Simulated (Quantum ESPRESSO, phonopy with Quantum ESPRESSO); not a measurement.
# Grüneisen parameters and expansion of BeS (F-43m)

Which modes of BeS drive its thermal expansion?

Experimental results on record:
- heat capacity C_P per formula unit 34.2 J/mol/K and bulk modulus 105 GPa near room temperature (given in “High-Throughput Prediction of Finite-Temperature Properties using the Quasi-Harmonic Approximation”, 2016, arXiv:1603.06924)

Main program and level: Quantum ESPRESSO 7.5; DFT LDA, scalar-relativistic, plane waves, GBRV ultrasoft pseudopotentials.

This is a report of a sequence of runs, with most program output left out.

The database entry behind the starting cell differs from later determinations by our own check (0.1 to 0.3 % short, probably kX units), so it need not match the best structure at ambient conditions.

## (1) The structure

The structure is cubic, space group F-43m (No. 216). The conventional cell has a = 4.850 Å, b = 4.850 Å, c = 4.850 Å, α = 90.00°, β = 90.00°, γ = 90.00°. Nearest to Be lie 4 S at 2.10 Å. Nearest to S lie 4 Be at 2.10 Å. Farther neighbours and most contacts between anions are not listed.

Coordinates:

```cif
data_structure
_symmetry_space_group_name_H-M 'P 1'
_symmetry_Int_Tables_number 1
_cell_length_a 3.4295
_cell_length_b 3.4295
_cell_length_c 3.4295
_cell_angle_alpha 60.000
_cell_angle_beta 60.000
_cell_angle_gamma 60.000
_cell_volume 28.52
loop_
_atom_site_label
_atom_site_type_symbol
_atom_site_fract_x
_atom_site_fract_y
_atom_site_fract_z
_atom_site_occupancy
Be1 Be 0.00000 0.00000 0.00000 1
S2 S 0.25000 0.25000 0.25000 1
```

## (2) Probe on a coarse mesh

Before spending time, one coarse run tells the gap and the pressure of the starting cell.

File probe.in:

```
 &control
    calculation='scf',
    prefix='x',
    outdir='./tmp',
    pseudo_dir='./pseudo',
    tprnfor=.true.,
    tstress=.true.,
    verbosity='high',
 /
 &system
    ibrav=0,
    nat=2,
    ntyp=2,
    ecutwfc=45.0,
    ecutrho=270.0,
    occupations='smearing',
    smearing='gaussian',
    degauss=0.01,
 /
 &electrons
    conv_thr=1.0d-07,
    mixing_beta=0.7,
    electron_maxstep=100,
 /
ATOMIC_SPECIES
 Be      9.0122  Be.upf
 S      32.0600  S.upf
CELL_PARAMETERS angstrom
     0.000000000    2.425000000    2.425000000
     2.425000000    0.000000000    2.425000000
     2.425000000    2.425000000    0.000000000
ATOMIC_POSITIONS crystal
 Be     0.000000000   0.000000000   0.000000000
 S      0.250000000   0.250000000   0.250000000
K_POINTS automatic
 6 6 6 0 0 0
```

Run with:

```
> OMP_NUM_THREADS=1 mpirun -n 8 pw.x -nk 8 -in probe.in > probe.out
```

Elapsed: 2.1 s, on 8 MPI ranks of Arm Neoverse N1, shared host; 16 s of CPU time.

A gap read on the k-mesh alone can miss the band edges.

This step gave:

- volume per atom: 14.26 Å³
- pressure: -3.153 GPa
- gap on the k-mesh: 2.895 eV

The start is under -3.2 GPa at this level and looks like an insulator or semiconductor on this mesh.

## (3) Relaxation

Phonons are second derivatives about a minimum, so cell and atoms are relaxed first, inside the symmetry of the start.

File relax.in:

```
 &control
    calculation='vc-relax',
    prefix='x',
    outdir='./tmp',
    pseudo_dir='./pseudo',
    tprnfor=.true.,
    tstress=.true.,
    forc_conv_thr=2.0d-05,
    etot_conv_thr=1.0d-07,
    nstep=40,
 /
 &system
    ibrav=0,
    nat=2,
    ntyp=2,
    ecutwfc=45.0,
    ecutrho=270.0,
    occupations='fixed',
    nbnd=7,
 /
 &electrons
    conv_thr=1.0d-11,
    mixing_beta=0.7,
    electron_maxstep=100,
 /
 &ions
 /
 &cell
    press_conv_thr=0.1,
 /
ATOMIC_SPECIES
 Be      9.0122  Be.upf
 S      32.0600  S.upf
CELL_PARAMETERS angstrom
     0.000000000    2.425000000    2.425000000
     2.425000000    0.000000000    2.425000000
     2.425000000    2.425000000    0.000000000
ATOMIC_POSITIONS crystal
 Be     0.000000000   0.000000000   0.000000000
 S      0.250000000   0.250000000   0.250000000
K_POINTS automatic
 8 8 8 0 0 0
```

Run with:

```
> OMP_NUM_THREADS=1 mpirun -n 8 pw.x -nk 8 -in relax.in > relax.out
```

It took 10 s on 8 MPI ranks; 80 s of CPU time.

Relaxation path:

| step | energy less that of the first step (eV) | largest force (eV/Å) | volume (Å³) |
| --- | --- | --- | --- |
| 1 | 0.0000 | 0.0000 | 28.52 |
| 2 | -0.0070 | 0.0000 | 28.06 |
| 3 | -0.0094 | 0.0000 | 27.57 |
| 4 | -0.0094 | 0.0000 | 27.59 |
| 5 | -0.0094 | 0.0000 | 27.59 |
| 6 | -0.0093 | 0.0000 | 27.59 |

| conventional cell, symmetrised | before | after | change |
| --- | --- | --- | --- |
| a (Å) | 4.850 | 4.797 | -1.1 % |
| b (Å) | 4.850 | 4.797 | -1.1 % |
| c (Å) | 4.850 | 4.797 | -1.1 % |
| volume (Å³/atom) | 14.26 | 13.80 | -3.3 % |

The relaxed structure:

```
CELL_PARAMETERS angstrom
0.00000 2.39837 2.39837
2.39837 0.00000 2.39837
2.39837 2.39837 0.00000
ATOMIC_POSITIONS crystal
Be 0.00000 0.00000 0.00000
S 0.25000 0.25000 0.25000
```

This step gave:

```yaml
volume_per_atom: 13.80 Å³
pressure: -0.01100 GPa
gap_on_the_k_mesh: 2.824 eV
```

After the last step pw.x solved the final cell once more on a basis chosen for it, which moves the energy without moving the atoms.

## (4) Self-consistent run

A tight ground state at this cell gives the energy of this member; its pressure is the stress at this cutoff, which can carry an offset from the finite basis.

File scf.in:

```
 &control
    calculation='scf',
    prefix='x',
    outdir='./tmp',
    pseudo_dir='./pseudo',
    tprnfor=.true.,
    tstress=.true.,
 /
 &system
    ibrav=0,
    nat=2,
    ntyp=2,
    ecutwfc=45.0,
    ecutrho=270.0,
    occupations='fixed',
    nbnd=7,
 /
 &electrons
    conv_thr=1.0d-12,
    mixing_beta=0.7,
    electron_maxstep=100,
 /
ATOMIC_SPECIES
 Be      9.0122  Be.upf
 S      32.0600  S.upf
CELL_PARAMETERS angstrom
     0.000000000    2.398370032    2.398370032
     2.398370032    0.000000000    2.398370032
     2.398370032    2.398370032    0.000000000
ATOMIC_POSITIONS crystal
 Be     0.000000000   0.000000000   0.000000000
 S      0.250000000   0.250000000   0.250000000
K_POINTS automatic
 8 8 8 0 0 0
```

Run with:

```
> OMP_NUM_THREADS=1 mpirun -n 8 pw.x -nk 8 -in scf.in > scf.out
```

Wall time 3.1 s (8 MPI ranks).

On a basis chosen for the relaxed cell the pressure is -0.011 GPa, small enough for phonons.

## (5) Born charges and dielectric tensor

In a polar crystal the Born charges and ε∞ give the long-range dipole term that a finite supercell misses. They are those of this k-mesh and were not tested on a denser one; where the gap is small they converge slowly, and the LO modes with them.

File ph.in:

```
phonons
 &inputph
    prefix='x',
    outdir='./tmp',
    fildyn='x.dyn',
    tr2_ph=1.0d-18,
    epsil=.true.,
 /
0.000000000 0.000000000 0.000000000
```

scf.in is that of step 4.

Run with:

```
> OMP_NUM_THREADS=1 mpirun -n 8 ph.x -nk 8 -in ph.in > ph.out
```

The job ended after 37 s (8 MPI ranks).

This step gave:

```yaml
gamma_frequencies: -7.38, -7.38, -7.38, 593.5, 593.5, 593.5 cm⁻¹ (negative: imaginary)
gamma_symmetry: T_2 G_15 P_4 I+R, T_2 G_15 P_4 I+R, T_2 G_15 P_4 I+R, T_2 G_15 P_4 I+R, T_2 G_15 P_4 I+R, T_2 G_15 P_4 I+R
```

ε∞:

```
5.47 0.00 0.00
0.00 5.47 0.00
0.00 0.00 5.47
```

Born charge (rows field, columns displacement), before the sum rule (e), principal values of the symmetric part by kind of site:

| atom | atoms with these values | low | middle | high | mean |
| --- | --- | --- | --- | --- | --- |
| Be1 | 1 | 1.55 | 1.55 | 1.55 | 1.55 |
| S2 | 1 | -1.55 | -1.55 | -1.55 | -1.55 |

In full for Be1:

```
1.55 0.00 0.00
0.00 1.55 0.00
0.00 0.00 1.55
```

The Born charges sum to zero within 0.0056 e; the rest is removed before use. Acoustic frequencies in this log differ from zero by the error of the sum rule, which ph.x does not impose.

## (6) Forces on a displaced cell

One atom (for the harmonic constants) or a pair of atoms (for the cubic ones) is moved by a few hundredths of an ångström; the forces on all atoms give a column of force constants. The threshold is tight because the forces are small.

System of this step: BeS. Symmetry: Cm, No. 8, monoclinic system. The conventional cell has a = 11.750 Å, b = 6.784 Å, c = 6.784 Å, α = 90.00°, β = 125.26°, γ = 90.00°. Nearest to Be lie 4 S at 2.08 to 2.09 Å. Nearest to Be lie 4 S at 2.06 to 2.08 Å. Nearest to Be lie 4 S at 2.08 Å. Be has 4 S at 2.08 Å nearest. Be has 4 S at 2.08 Å nearest. Farther neighbours and most contacts between anions are not listed.

File disp-00002.in:

```
 &control
    calculation='scf',
    prefix='x',
    outdir='./tmp',
    pseudo_dir='./pseudo',
    tprnfor=.true.,
    disk_io='none',
 /
 &system
    ibrav=0,
    nat=16,
    ntyp=2,
    ecutwfc=45.0,
    ecutrho=270.0,
    occupations='fixed',
    nbnd=42,
 /
 &electrons
    conv_thr=1.0d-11,
    mixing_beta=0.7,
    electron_maxstep=100,
 /
ATOMIC_SPECIES
 Be      9.0122  Be.upf
 S      32.0600  S.upf
CELL_PARAMETERS angstrom
     0.000000000    4.796740064    4.796740064
     4.796740064    0.000000000    4.796740064
     4.796740064    4.796740064    0.000000000
ATOMIC_POSITIONS crystal
 Be     0.000000000   0.000000000   0.000000000
 Be     0.500000000   0.000000000   0.000000000
 Be     0.000000000   0.500000000   0.000000000
 Be     0.500000000   0.500000000   0.000000000
 Be     0.000000000   0.000000000   0.500000000
 Be     0.500000000   0.000000000   0.500000000
 Be     0.000000000   0.500000000   0.500000000
 Be     0.500000000   0.500000000   0.500000000
 S      0.127948281   0.125000000   0.125000000
 S      0.625000000   0.125000000   0.125000000
 S      0.125000000   0.625000000   0.125000000
 S      0.625000000   0.625000000   0.125000000
 S      0.125000000   0.125000000   0.625000000
 S      0.625000000   0.125000000   0.625000000
 S      0.125000000   0.625000000   0.625000000
 S      0.625000000   0.625000000   0.625000000
K_POINTS automatic
 3 3 3 0 0 0
```

Run with:

```
> OMP_NUM_THREADS=1 mpirun -n 4 pw.x -nk 4 -in disp-00002.in > disp-00002.out
```

Elapsed: 2 min, on 4 MPI ranks.

Numbers from this step:

```yaml
gap_on_the_k_mesh: 2.813 eV
```

Force by atom:

| atom | x (eV/Å) | y (eV/Å) | z (eV/Å) | size |
| --- | --- | --- | --- | --- |
| Be1 | 0.039 | 0.052 | 0.052 | 0.083 |
| Be2 | -0.045 | 0.056 | 0.056 | 0.091 |
| Be3 | 0.000 | 0.012 | 0.012 | 0.017 |
| Be4 | 0.000 | -0.001 | -0.001 | 0.001 |
| Be5 | 0.000 | 0.012 | 0.012 | 0.017 |
| Be6 | 0.000 | -0.001 | -0.001 | 0.001 |
| Be7 | 0.000 | 0.000 | 0.000 | 0.001 |
| Be8 | 0.000 | 0.000 | 0.000 | 0.001 |
| S9 | 0.006 | -0.175 | -0.175 | 0.248 |
| S10 | 0.000 | 0.029 | 0.029 | 0.041 |
| S11 | 0.015 | -0.004 | 0.014 | 0.021 |
| S12 | -0.015 | 0.013 | -0.004 | 0.021 |
| S13 | 0.015 | 0.014 | -0.004 | 0.021 |
| S14 | -0.015 | -0.004 | 0.013 | 0.021 |
| S15 | 0.000 | -0.002 | -0.002 | 0.002 |
| S16 | 0.000 | 0.000 | 0.000 | 0.000 |

At this level the gap is 2.81 eV on the k-mesh of the self-consistent run, which can miss the band edges.

## (7) A displaced supercell

disp-00001.in, as its differences from disp-00002.in of step 6:

```diff
@@ -30,3 +30,3 @@
 ATOMIC_POSITIONS crystal
- Be     0.000000000   0.000000000   0.000000000
+ Be     0.002948281   0.000000000   0.000000000
  Be     0.500000000   0.000000000   0.000000000
@@ -38,3 +38,3 @@
  Be     0.500000000   0.500000000   0.500000000
- S      0.127948281   0.125000000   0.125000000
+ S      0.125000000   0.125000000   0.125000000
  S      0.625000000   0.125000000   0.125000000
```

Run with:

```
> OMP_NUM_THREADS=1 mpirun -n 4 pw.x -nk 4 -in disp-00001.in > disp-00001.out
```

The job ended after 2.3 min (4 MPI ranks; 9.2 min of CPU time).

## (8) Lattice dynamics at this volume, V/V0 1

This step: DFT LDA, scalar-relativistic, plane waves, GBRV ultrasoft pseudopotentials (phonopy with Quantum ESPRESSO 4.10.0 / 7.5).

Elapsed: 2.3 min, on 8 threads; 17 min of CPU time.

This step gave:

```yaml
point_group: -43m
highest_frequency: 681.1 cm⁻¹
debye_temperature_from_the_second_moment: 850 K
lowest_frequency_on_the_path: 0 cm⁻¹
zero_point_energy: 0.1552 eV/cell
gamma_frequencies: 0, 0, 0, 593.9, 593.9, 593.9 cm⁻¹ (negative: imaginary)
```

Phonopy, LO-TO term from ph.x's tensors. Phonon branches along the path, in cm⁻¹:

| point | branch 1 | branch 2 | branch 3 | branch 4 | branch 5 | branch 6 |
| --- | --- | --- | --- | --- | --- | --- |
| Γ | 0 | 0 | 0 | 594 | 594 | 681 |
| halfway | 154 | 154 | 264 | 570 | 570 | 679 |
| X | 229 | 229 | 377 | 542 | 542 | 675 |
| halfway | 225 | 250 | 370 | 545 | 548 | 665 |
| U | 212 | 288 | 353 | 554 | 564 | 639 |
| jump to K | 212 | 288 | 353 | 554 | 564 | 639 |
| halfway | 130 | 194 | 271 | 582 | 585 | 649 |
| Γ | 0 | 0 | 0 | 594 | 594 | 681 |
| halfway | 113 | 113 | 256 | 586 | 586 | 660 |
| L | 162 | 162 | 374 | 576 | 576 | 631 |
| halfway | 194 | 248 | 358 | 564 | 588 | 617 |
| W | 262 | 265 | 346 | 548 | 591 | 617 |
| halfway | 245 | 246 | 364 | 545 | 558 | 655 |
| X | 229 | 229 | 377 | 542 | 542 | 675 |

Harmonic. Thermo, by row:

| T (K) | F_vib (meV/atom) | S (J/mol-atom/K) | C_V (J/mol-atom/K) |
| --- | --- | --- | --- |
| 0 | 77.61 | 0 | 0 |
| 50 | 77.56 | 0.448 | 1.374 |
| 100 | 76.81 | 2.674 | 5.59 |
| 150 | 74.65 | 5.704 | 9.548 |
| 200 | 70.86 | 8.935 | 12.97 |
| 250 | 65.4 | 12.13 | 15.66 |
| 300 | 58.32 | 15.18 | 17.69 |
| 350 | 49.71 | 18.02 | 19.18 |
| 400 | 39.68 | 20.66 | 20.29 |
| 450 | 28.33 | 23.1 | 21.12 |
| 500 | 15.77 | 25.36 | 21.76 |
| 550 | 2.08 | 27.45 | 22.26 |
| 600 | -12.66 | 29.41 | 22.65 |
| 650 | -28.38 | 31.23 | 22.96 |
| 700 | -45.01 | 32.95 | 23.22 |
| 750 | -62.51 | 34.55 | 23.43 |
| 800 | -80.81 | 36.07 | 23.6 |
| 850 | -99.88 | 37.51 | 23.75 |
| 900 | -119.7 | 38.87 | 23.87 |
| 950 | -140.2 | 40.16 | 23.98 |
| 1000 | -161.3 | 41.4 | 24.07 |

The modes has structure finer than the step of the table below, so its rows give means over 25 cm⁻¹, whole bins alone (the curve runs from -10 to 712 cm⁻¹). Peaks (cm⁻¹: height): Be 579.9: 0.0496, 625.3: 0.0176; S 216.9: 0.0133, 348.5: 0.0228, 579.9: 0.0105.

Phonopy on the run's constants, 21x21x21 mesh, Gaussian sigma 5.2 cm⁻¹. Modes against wavenumber; means over each step; values in 1/cm⁻¹/cell:

| wavenumber (cm⁻¹) | Be | S |
| --- | --- | --- |
| 25 | 3.3e-5 | 1.2e-4 |
| 50 | 1.4e-4 | 5.0e-4 |
| 75 | 3.1e-4 | 0.00112 |
| 100 | 6.0e-4 | 0.00220 |
| 125 | 0.00103 | 0.00392 |
| 150 | 0.00187 | 0.00735 |
| 175 | 0.00291 | 0.0119 |
| 200 | 0.00300 | 0.0127 |
| 225 | 0.00272 | 0.0124 |
| 250 | 0.00172 | 0.00927 |
| 275 | 0.00137 | 0.00865 |
| 300 | 5.4e-4 | 0.00417 |
| 325 | 5.1e-4 | 0.00669 |
| 350 | 5.1e-4 | 0.0178 |
| 375 | 5.3e-5 | 0.00386 |
| 400 | 0 | 6.3e-6 |
| 425 | 0 | 0 |
| 450 | 0 | 0 |
| 475 | 0 | 0 |
| 500 | 0 | 0 |
| 525 | 3.0e-4 | 7.4e-5 |
| 550 | 0.0170 | 0.00405 |
| 575 | 0.0397 | 0.00850 |
| 600 | 0.0101 | 0.00168 |
| 625 | 0.0152 | 1.0e-3 |
| 650 | 0.0129 | 0.00105 |
| 675 | 0.00740 | 9.5e-4 |

No LO-TO term. Modes at Γ, with each element's share of the kinetic energy:

| mode | frequency (cm⁻¹) | symmetry | Be % | S % |
| --- | --- | --- | --- | --- |
| 1 | 0.0 | T2 | 22 | 78 |
| 2 | 0.0 | T2 | 22 | 78 |
| 3 | 0.0 | T2 | 22 | 78 |
| 4 | 593.9 | T2 | 78 | 22 |
| 5 | 593.9 | T2 | 78 | 22 |
| 6 | 593.9 | T2 | 78 | 22 |

Displacements in mode 5 (593.9 cm⁻¹), the largest set to 1:
```
Be1  0.00  1.00 -0.02
S2   0.00 -0.28  0.01
```

No mode is imaginary beyond numerical noise along the path.

The time given is that of the 2 pw.x runs on displaced cells behind this step.

## (9) Self-consistent run, V/V0 1.015

This step: DFT LDA, scalar-relativistic, plane waves, GBRV ultrasoft pseudopotentials (Quantum ESPRESSO 7.5).

System of this step: BeS. It takes space group F-43m (No. 216, cubic). Conventional cell: a = 4.821 Å, b = 4.821 Å, c = 4.821 Å, α = 90.00°, β = 90.00°, γ = 90.00°. Be has 4 S at 2.09 Å nearest. Nearest to S lie 4 Be at 2.09 Å. Farther neighbours and most contacts between anions are not listed.

scf.in: that of step 5 with these lines changed.

```diff
@@ -26,5 +26,5 @@
 CELL_PARAMETERS angstrom
-     0.000000000    2.398370032    2.398370032
-     2.398370032    0.000000000    2.398370032
-     2.398370032    2.398370032    0.000000000
+     0.000000000    2.410302418    2.410302418
+     2.410302418    0.000000000    2.410302418
+     2.410302418    2.410302418    0.000000000
 ATOMIC_POSITIONS crystal
```

Run with:

```
> OMP_NUM_THREADS=1 mpirun -n 8 pw.x -nk 8 -in scf.in > scf.out
```

It took 3.1 s on 8 MPI ranks.

At this level the gap is 2.86 eV on the k-mesh of the self-consistent run, which can miss the band edges.

## (10) Zone-centre response

ph.in is that of step 5.

scf.in is that of step 9.

Run with:

```
> OMP_NUM_THREADS=1 mpirun -n 8 ph.x -nk 8 -in ph.in > ph.out
```

Wall time 37 s (8 MPI ranks).

ε∞:

```
5.44 0.00 0.00
0.00 5.44 0.00
0.00 0.00 5.44
```

The Born charges sum to zero within 0.0060 e; the rest is removed before use. Acoustic frequencies in this log differ from zero by the error of the sum rule, which ph.x does not impose.

## (11) A displaced supercell

System of this step: BeS. Symmetry: Cm, No. 8, monoclinic system. Conventional cell: a = 11.808 Å, b = 6.817 Å, c = 6.817 Å, α = 90.00°, β = 125.26°, γ = 90.00°. Nearest to Be lie 4 S at 2.07 to 2.10 Å. Be has 4 S at 2.09 Å nearest. Nearest to Be lie 4 S at 2.09 Å. Nearest to Be lie 4 S at 2.09 Å. Farther neighbours and most contacts between anions are not listed.

disp-00001.in: that of step 7 with these lines changed.

```diff
@@ -26,7 +26,7 @@
 CELL_PARAMETERS angstrom
-     0.000000000    4.796740064    4.796740064
-     4.796740064    0.000000000    4.796740064
-     4.796740064    4.796740064    0.000000000
+     0.000000000    4.820604835    4.820604835
+     4.820604835    0.000000000    4.820604835
+     4.820604835    4.820604835    0.000000000
 ATOMIC_POSITIONS crystal
- Be     0.002948281   0.000000000   0.000000000
+ Be     0.002933685   0.000000000   0.000000000
  Be     0.500000000   0.000000000   0.000000000
```

Run with:

```
> OMP_NUM_THREADS=1 mpirun -n 4 pw.x -nk 4 -in disp-00001.in > disp-00001.out
```

Wall time 2.3 min (4 MPI ranks).

## (12) Phonons, V/V0 1.015

This step: DFT LDA, scalar-relativistic, plane waves, GBRV ultrasoft pseudopotentials (phonopy with Quantum ESPRESSO 4.10.0 / 7.5).

Elapsed: 2.3 min, on 8 threads.

No mode is imaginary beyond numerical noise along the path. The highest zone-centre mode (no LO–TO term) moved by -2.1 % for a volume change of +1.5 %.

The time given is that of the 2 pw.x runs on displaced cells behind this step.

## (13) Self-consistent run, V/V0 0.985

This step: DFT LDA, scalar-relativistic, plane waves, GBRV ultrasoft pseudopotentials (Quantum ESPRESSO 7.5).

System of this step: BeS. The structure is cubic, space group F-43m (No. 216). Conventional cell: a = 4.773 Å, b = 4.773 Å, c = 4.773 Å, α = 90.00°, β = 90.00°, γ = 90.00°. Be has 4 S at 2.07 Å nearest. Nearest to S lie 4 Be at 2.07 Å. Farther neighbours and most contacts between anions are not listed.

scf.in: that of step 10 with these lines changed.

```diff
@@ -26,5 +26,5 @@
 CELL_PARAMETERS angstrom
-     0.000000000    2.410302418    2.410302418
-     2.410302418    0.000000000    2.410302418
-     2.410302418    2.410302418    0.000000000
+     0.000000000    2.386317718    2.386317718
+     2.386317718    0.000000000    2.386317718
+     2.386317718    2.386317718    0.000000000
 ATOMIC_POSITIONS crystal
```

Run with:

```
> OMP_NUM_THREADS=1 mpirun -n 8 pw.x -nk 8 -in scf.in > scf.out
```

It took 3.2 s on 8 MPI ranks.

The run ends at a pressure of 1.58 GPa.

## (14) Born charges and dielectric tensor

ph.in is that of step 10.

scf.in is that of step 13.

Run with:

```
> OMP_NUM_THREADS=1 mpirun -n 8 ph.x -nk 8 -in ph.in > ph.out
```

The job ended after 36 s (8 MPI ranks).

The Born charges sum to zero within 0.0052 e; the rest is removed before use. Acoustic frequencies in this log differ from zero by the error of the sum rule, which ph.x does not impose.

## (15) A displaced supercell

System of this step: BeS. It takes space group Cm (No. 8, monoclinic). The conventional cell has a = 11.691 Å, b = 6.750 Å, c = 6.750 Å, α = 90.00°, β = 125.26°, γ = 90.00°. Be has 4 S at 2.05 to 2.08 Å nearest. Nearest to Be lie 4 S at 2.07 Å. Nearest to Be lie 4 S at 2.07 Å. Farther neighbours and most contacts between anions are not listed.

disp-00001.in: that of step 11 with these lines changed.

```diff
@@ -26,7 +26,7 @@
 CELL_PARAMETERS angstrom
-     0.000000000    4.820604835    4.820604835
-     4.820604835    0.000000000    4.820604835
-     4.820604835    4.820604835    0.000000000
+     0.000000000    4.772635436    4.772635436
+     4.772635436    0.000000000    4.772635436
+     4.772635436    4.772635436    0.000000000
 ATOMIC_POSITIONS crystal
- Be     0.002933685   0.000000000   0.000000000
+ Be     0.002963171   0.000000000   0.000000000
  Be     0.500000000   0.000000000   0.000000000
```

Run with:

```
> OMP_NUM_THREADS=1 mpirun -n 4 pw.x -nk 4 -in disp-00001.in > disp-00001.out
```

Elapsed: 2.1 min, on 4 MPI ranks; 8.3 min of CPU time.

[end of part 1 of 2]

[Logs are printed without paths, hosts, clocks, repeated set-up lines and the standing remarks that a program may print on its own settings, such as how far it seeks lower states.]

[Hosts, paths, dates, database ids (printed as entryN), source tags and the programs' standing remarks are cut or masked in the printed files.]

[A step with changed settings may run another functional than the one named; its input shows which.]

[Of the runs on displaced cells, only some may be shown.]
